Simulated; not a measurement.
# ZnSiAs2 (I-42d): lattice thermal conductivity, part 2 of 2

How well does the lattice of ZnSiAs2 conduct heat? The starting cell is a computed one from a database.

What experiment has found for this phase:
- thermal conductivity 14 W/m/K near room temperature (given in “Combining the AFLOW GIBBS and Elastic Libraries to efficiently and robustly screen thermo-mechanical properties of solids”, 2017, arXiv:1611.05714)

DFT LDA, scalar-relativistic, plane waves, PAW; PAW set soft_1.

So far. Step 2 (A first coarse run): The start is under -2.7 GPa at this level and looks like an insulator or semiconductor on this mesh. Step 4 (Relaxing to small residual forces and stress): The residual pressure is -7.9e-4 GPa, small enough for phonons. The relaxed cell has a = 5.531, c = 10.831 Å (conventional setting).

### 5. Anharmonic force constants and conductivity

Pairs of atoms inside the cutoff are displaced in a supercell, the forces give the cubic constants, and these give the three-phonon rates of the Boltzmann equation.

The input, input.yaml:

```yaml
crystal:
  lattice:
    - [-2.7653018273, 2.7653018273, 5.4157489942]
    - [2.7653018273, -2.7653018273, 5.4157489942]
    - [2.7653018273, 2.7653018273, -5.4157489942]
  atoms:
    - { symbol: Zn, position: [0.0, 0.0, 0.0] }
    - { symbol: Zn, position: [0.75, 0.25, 0.5] }
    - { symbol: Si, position: [0.5, 0.5, 0.0] }
    - { symbol: Si, position: [0.25, 0.75, 0.5] }
    - { symbol: As, position: [0.875, 0.8659400994, 0.4909400994] }
    - { symbol: As, position: [0.1340599006, 0.625, 0.0090599006] }
    - { symbol: As, position: [0.6159400994, 0.125, 0.9909400994] }
    - { symbol: As, position: [0.375, 0.3840599006, 0.5090599006] }
kpoints:
  mp_grid: { grid: [6, 6, 6] }
hamiltonian:
  xc: lda
  pseudopotentials: { kind: paw, paw: { folder: soft_1 }, xc_functional: pbe }
scf:
  occupations: { method: fixed }
  lower_state_search: "off"
output:
  eigenvalues: true
phonons:
  method: fd
  dielectric: true
  supercell: [2, 2, 2]
  temperatures: { t_max: 1000, t_step: 50 }
  qpath:
    path:
      - [[0.0, 0.0, 0.0], [0.5, -0.5, 0.0], [0.5, -0.5, 0.1303581], [0.31517905, -0.31517905, 0.31517905], [0.0, 0.0, 0.0], [0.5, 0.5, -0.5], [0.68482095, 0.31517905, -0.31517905], [0.5, 0.0, 0.0], [0.75, -0.25, -0.25], [0.8696419, 0.1303581, -0.5], [0.5, 0.5, -0.5]]
      - [[0.5, -0.5, 0.0], [0.75, -0.25, -0.25]]
    npoints: 10
  third_order: { supercell: [2, 2, 2], pair_cutoff: 2.558 }
  lattice_thermal_conductivity:
    qmesh: [9, 9, 9]
    temperatures: [100.0, 150.0, 200.0, 300.0, 400.0, 500.0, 600.0, 800.0]
    isotope_mass_variance:
      - { species: As, variance: 0.0 }
      - { species: Si, variance: 0.0002007 }
      - { species: Zn, variance: 0.0005982 }
```

Launch:

```bash
> dft run input.yaml --threads 18 --pin off --max-ram 92160MiB --backend cuda --events-out ev --progress --plain --runs-dir out
```

Numbers of over 12 decimals in the logs are rounded to 6 here.

The program printed:

```text
Warning: phonons: the dynamical matrix that this run interpolates holds no multipole term above the dipole-dipole one, and a site of this crystal is no centre of inversion, so its interpolated transverse optical and acoustic branches and sound speeds can stay off near Gamma, and the density of states and the thermodynamics with them. What a run solves at a wave vector of phonons.qpoints, Gamma apart, where the deck admits one, is free of this, and under fd what a larger phonons.supercell samples
Warning: phonons.dielectric: true without phonons.rigid_motions: the static dielectric tensor ε⁰ will be withheld (ε∞, Z* and the rows of modes are given); for a crystal or a slab, whose only rigid motions are the translations, set phonons.rigid_motions: translations
Warning: phonons.third_order: as it is cut ahead of every solve, the batch solves 210 displaced supercells where 180 would do. It runs under 32 of the 64 operations that the crystal's space group holds on the batch's supercell: the run's FFT boxes carry no more. The force constants lose no accuracy. For the smaller batch, try basis.xc_grid above 1 where it is 1, a denser FFT box (accuracy: high where it is lower, or a larger basis.ecutrho_ratio), or the same crystal shifted so that one of its atoms lies at the cell's origin: each can bring back operations that the batch needs, and none is sure to; [rest of the remark cut]
Engine: dft, aarch64-unknown-linux-gnu
Pseudopotentials: kind: paw
Pseudopotential: Zn, paw, valence charge 12, recommended cutoff 420 eV (normal), soft_1/Zn.paw
Pseudopotential: Si, paw, valence charge 4, recommended cutoff 420 eV (normal), soft_1/Si.paw
Pseudopotential: As, paw, valence charge 15, recommended cutoff 420 eV (normal), soft_1/As.paw
Functional definition: SPW92
  exchange = slater_x
  correlation = pw_c
[...]
Crystal: 64 atoms, lattice volume = 1325.237 Å³
Basis set: ecut = 420 eV, 26005 PW (Γ)
Bands: 442, of which v1, the nominal top of the filled ones, is band 368 counted from 1 (367 counted from 0)
Symmetry: 64 space group operations
k-points: 6 of 27 (time reversal used)
Non-local potential: Zn, projectors of the file, l = 0: 2, l = 1: 2, l = 2: 3, l = 3: 1
Non-local potential: Si, projectors of the file, l = 0: 2, l = 1: 2, l = 2: 1
Non-local potential: As, projectors of the file, l = 0: 2, l = 1: 2, l = 2: 3, l = 3: 1
PAW form: soft (Blöchl's): semilocal exchange-correlation on the pseudo side does not see the compensation charge
PAW frozen core: Zn, regenerated for the run's functional, and the local potential with it (the file was generated under x = pbe(κ = 0.804, μ = 0.219515), c = pbe(β = 0.066725))
PAW frozen core: Si, regenerated for the run's functional, and the local potential with it (the file was generated under x = pbe(κ = 0.804, μ = 0.219515), c = pbe(β = 0.066725))
[...]
SCF 2 converged in 8 iterations: F = -214447.895023 eV  dr2 = 3.37e-12
[...]
concurrent solve slots: 5 of 6 are kept, ahead of what memory takes: no pass of the eigensolver takes more rounds on 5
[...]
SCF 3 converged in 5 iterations: F = -214447.895023 eV  dr2 = 1.13e-12
[...]
concurrent solve slots: 5 of 6 are kept, ahead of what memory takes: no pass of the eigensolver takes more rounds on 5
[...]
SCF 4 converged in 8 iterations: F = -214447.895005 eV  dr2 = 5.56e-12
[...]
concurrent solve slots: 5 of 6 are kept, ahead of what memory takes: no pass of the eigensolver takes more rounds on 5
[...]
SCF 5 converged in 4 iterations: F = -214447.895005 eV  dr2 = 3.42e-12
[...]
concurrent solve slots: 5 of 6 are kept, ahead of what memory takes: no pass of the eigensolver takes more rounds on 5
[...]
SCF 6 converged in 9 iterations: F = -214447.895009 eV  dr2 = 2.89e-12
[...]
concurrent solve slots: 5 of 6 are kept, ahead of what memory takes: no pass of the eigensolver takes more rounds on 5
[...]
concurrent solve slots: 5 of 6 are kept, ahead of what memory takes: no pass of the eigensolver takes more rounds on 5
[...]
concurrent solve slots: 5 of 6 are kept, ahead of what memory takes: no pass of the eigensolver takes more rounds on 5
[...]
eigensolver tolerance schedule: the retry pair's looser diagonalisation over-reported the residual by 145621.81 of it (diagonalisation noise at an unbounded share of the residual, at the tolerance the schedule requests for it); recorded, not acted on — ethr = c·dr2/N_el stays at c = 1.0e-1
[...]
eigensolver tolerance schedule: the retry pair's looser diagonalisation over-reported the residual by 359698.42 of it (diagonalisation noise at an unbounded share of the residual, at the tolerance the schedule requests for it); recorded, not acted on — ethr = c·dr2/N_el stays at c = 1.0e-1
[...]
concurrent solve slots: 5 of 6 are kept, ahead of what memory takes: no pass of the eigensolver takes more rounds on 5
[...]
concurrent solve slots: 5 of 6 are kept, ahead of what memory takes: no pass of the eigensolver takes more rounds on 5
[...]
concurrent solve slots: 5 of 6 are kept, ahead of what memory takes: no pass of the eigensolver takes more rounds on 5
[...]
SCF 14 converged in 8 iterations: F = -214447.893860 eV  dr2 = 2.08e-10
concurrent solve slots: 5 of 6 are kept, ahead of what memory takes: no pass of the eigensolver takes more rounds on 5
[...]
SCF 15 converged in 8 iterations: F = -214447.888093 eV  dr2 = 7.97e-10
concurrent solve slots: 5 of 6 are kept, ahead of what memory takes: no pass of the eigensolver takes more rounds on 5
[...]
SCF 16 converged in 8 iterations: F = -214447.888695 eV  dr2 = 9.03e-10
concurrent solve slots: 5 of 6 are kept, ahead of what memory takes: no pass of the eigensolver takes more rounds on 5
[...]
SCF 17 converged in 9 iterations: F = -214447.884783 eV  dr2 = 8.13e-10
```

Elapsed: 75 s, on 1 × NVIDIA GB200 with 18 threads of Arm Neoverse V2, shared host; peak memory 13 GiB.

The run was cut off at its time limit.

The program's message: “Warning:”

### 6. Summary of results

| Item | Value |
| --- | --- |
| conductivity | not obtained on sound settings |

**Reading.** No conductivity was obtained: the third-order run did not finish in the time allowed.

[Logs are printed without paths, hosts, clocks, repeated set-up lines and the standing remarks that a program may print on its own settings, such as how far it seeks lower states.]

[Hosts, paths, dates, database ids (printed as entryN), source tags and the programs' standing remarks are cut or masked in the printed files.]

[A step with changed settings may run another functional than the one named; its input shows which.]
